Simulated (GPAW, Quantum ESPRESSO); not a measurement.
Consider SnSb (Stistaite, R-3m).

```
CELL_PARAMETERS angstrom
2.15341 1.24327 3.57375
-2.15341 1.24327 3.57375
0.00000 -2.48655 3.57375
ATOMIC_POSITIONS crystal
Sb 0.50000 0.50000 0.50000
Sn 0.00000 0.00000 0.00000
```

Absorber: atom 2, with 6 Sb at 3.06 Å (octahedral, site symmetry -3m). Method: Quantum ESPRESSO XSpectra, LDA, excited-electron core hole (neutral cell), 12-atom cell with 7.5 Å between holes, 4×4×4 k points, dipole transitions, Lorentzian half width 4.25 eV (not a setting of the program: the run's 0.4 eV curve was folded afterwards with a further Lorentzian).

The database entry behind the starting cell is an old determination (1935), so it need not match the best structure at ambient conditions.

**Question.** Predict the near-edge structure at the Sn K edge.

Main maxima up to 30 eV above the zero (height): 4.7 eV (1.10) and 24.9 eV (1.21). A K edge sees empty p states on the absorber. 

The Sn K spectrum (energy from the energy zero of the input (xe0, at the border of filled and empty states); intensity scaled to a mean of 1 over the first 20 eV; folded afterwards to Lorentzian half width 4.25 eV; the points at xe0, where the cut of filled states can leave a spike, are interpolated):

```
E (eV)  intensity
 -2.00       0.53
 -1.25       0.61
 -0.50       0.70
  0.25       0.79
  1.00       0.88
  1.75       0.96
  2.50       1.02
  3.25       1.06
  4.00       1.09
  4.75       1.10
  5.50       1.09
  6.25       1.07
  7.00       1.05
  7.75       1.02
  8.50       0.99
  9.25       0.98
 10.00       0.96
 10.75       0.95
 11.50       0.95
 12.25       0.95
 13.00       0.95
 13.75       0.95
 14.50       0.96
 15.25       0.98
 16.00       0.99
 16.75       1.01
 17.50       1.03
 18.25       1.05
 19.00       1.07
 19.75       1.09
 20.50       1.12
 21.25       1.14
 22.00       1.16
 22.75       1.18
 23.50       1.20
 24.25       1.20
 25.00       1.21
 25.75       1.20
 26.50       1.20
 27.25       1.18
 28.00       1.17
 28.75       1.15
 29.50       1.14
 30.25       1.12
 31.00       1.11
 31.75       1.10
```

Lifetime broadening is put in by hand, and intensities beyond about 20 eV depend on it and on the partial waves. The structure is a published determination, not relaxed.

Measured cost of this study's runs, whether or not they are used above (LDA, SnSb, cutoff 47 Ry), all on 8 MPI ranks of Arm Neoverse V1, shared host:

| program | run | atoms | k-mesh | core hole | wall time |
| --- | --- | --- | --- | --- | --- |
| Quantum ESPRESSO's pw.x | SCF | 2 | 8×8×8 | – | 5.9 s |
| Quantum ESPRESSO's pw.x | SCF | 12 | 4×4×4 | XCH | 85 s |
| Quantum ESPRESSO's xspectra.x | absorption spectrum | 12 | 4×4×4 | XCH | 5.5 min |

Each time is that of one step. Some steps read the files of earlier runs, which need not all be listed here.

[Banner, clock and machine lines of the logs are left out without a mark of their own.]

[Logs are printed without paths, hosts, clocks, repeated set-up lines and the standing remarks that a program may print on its own settings, such as how far it seeks lower states.]

[Hosts, paths, dates, database ids (printed as entryN), source tags and the programs' standing remarks are cut or masked in the printed files.]

[Lists of maxima count a maximum above −3 eV only where it reaches 4 % of the highest in the window and stands out from its surroundings by 2 % of it (1.5 % where it reaches 55 %); shoulders and weaker maxima are passed over, and of the rest the first, up to two pre-edge ones and the few strongest are named.]

[This study's Quantum ESPRESSO runs used version 7.5.]
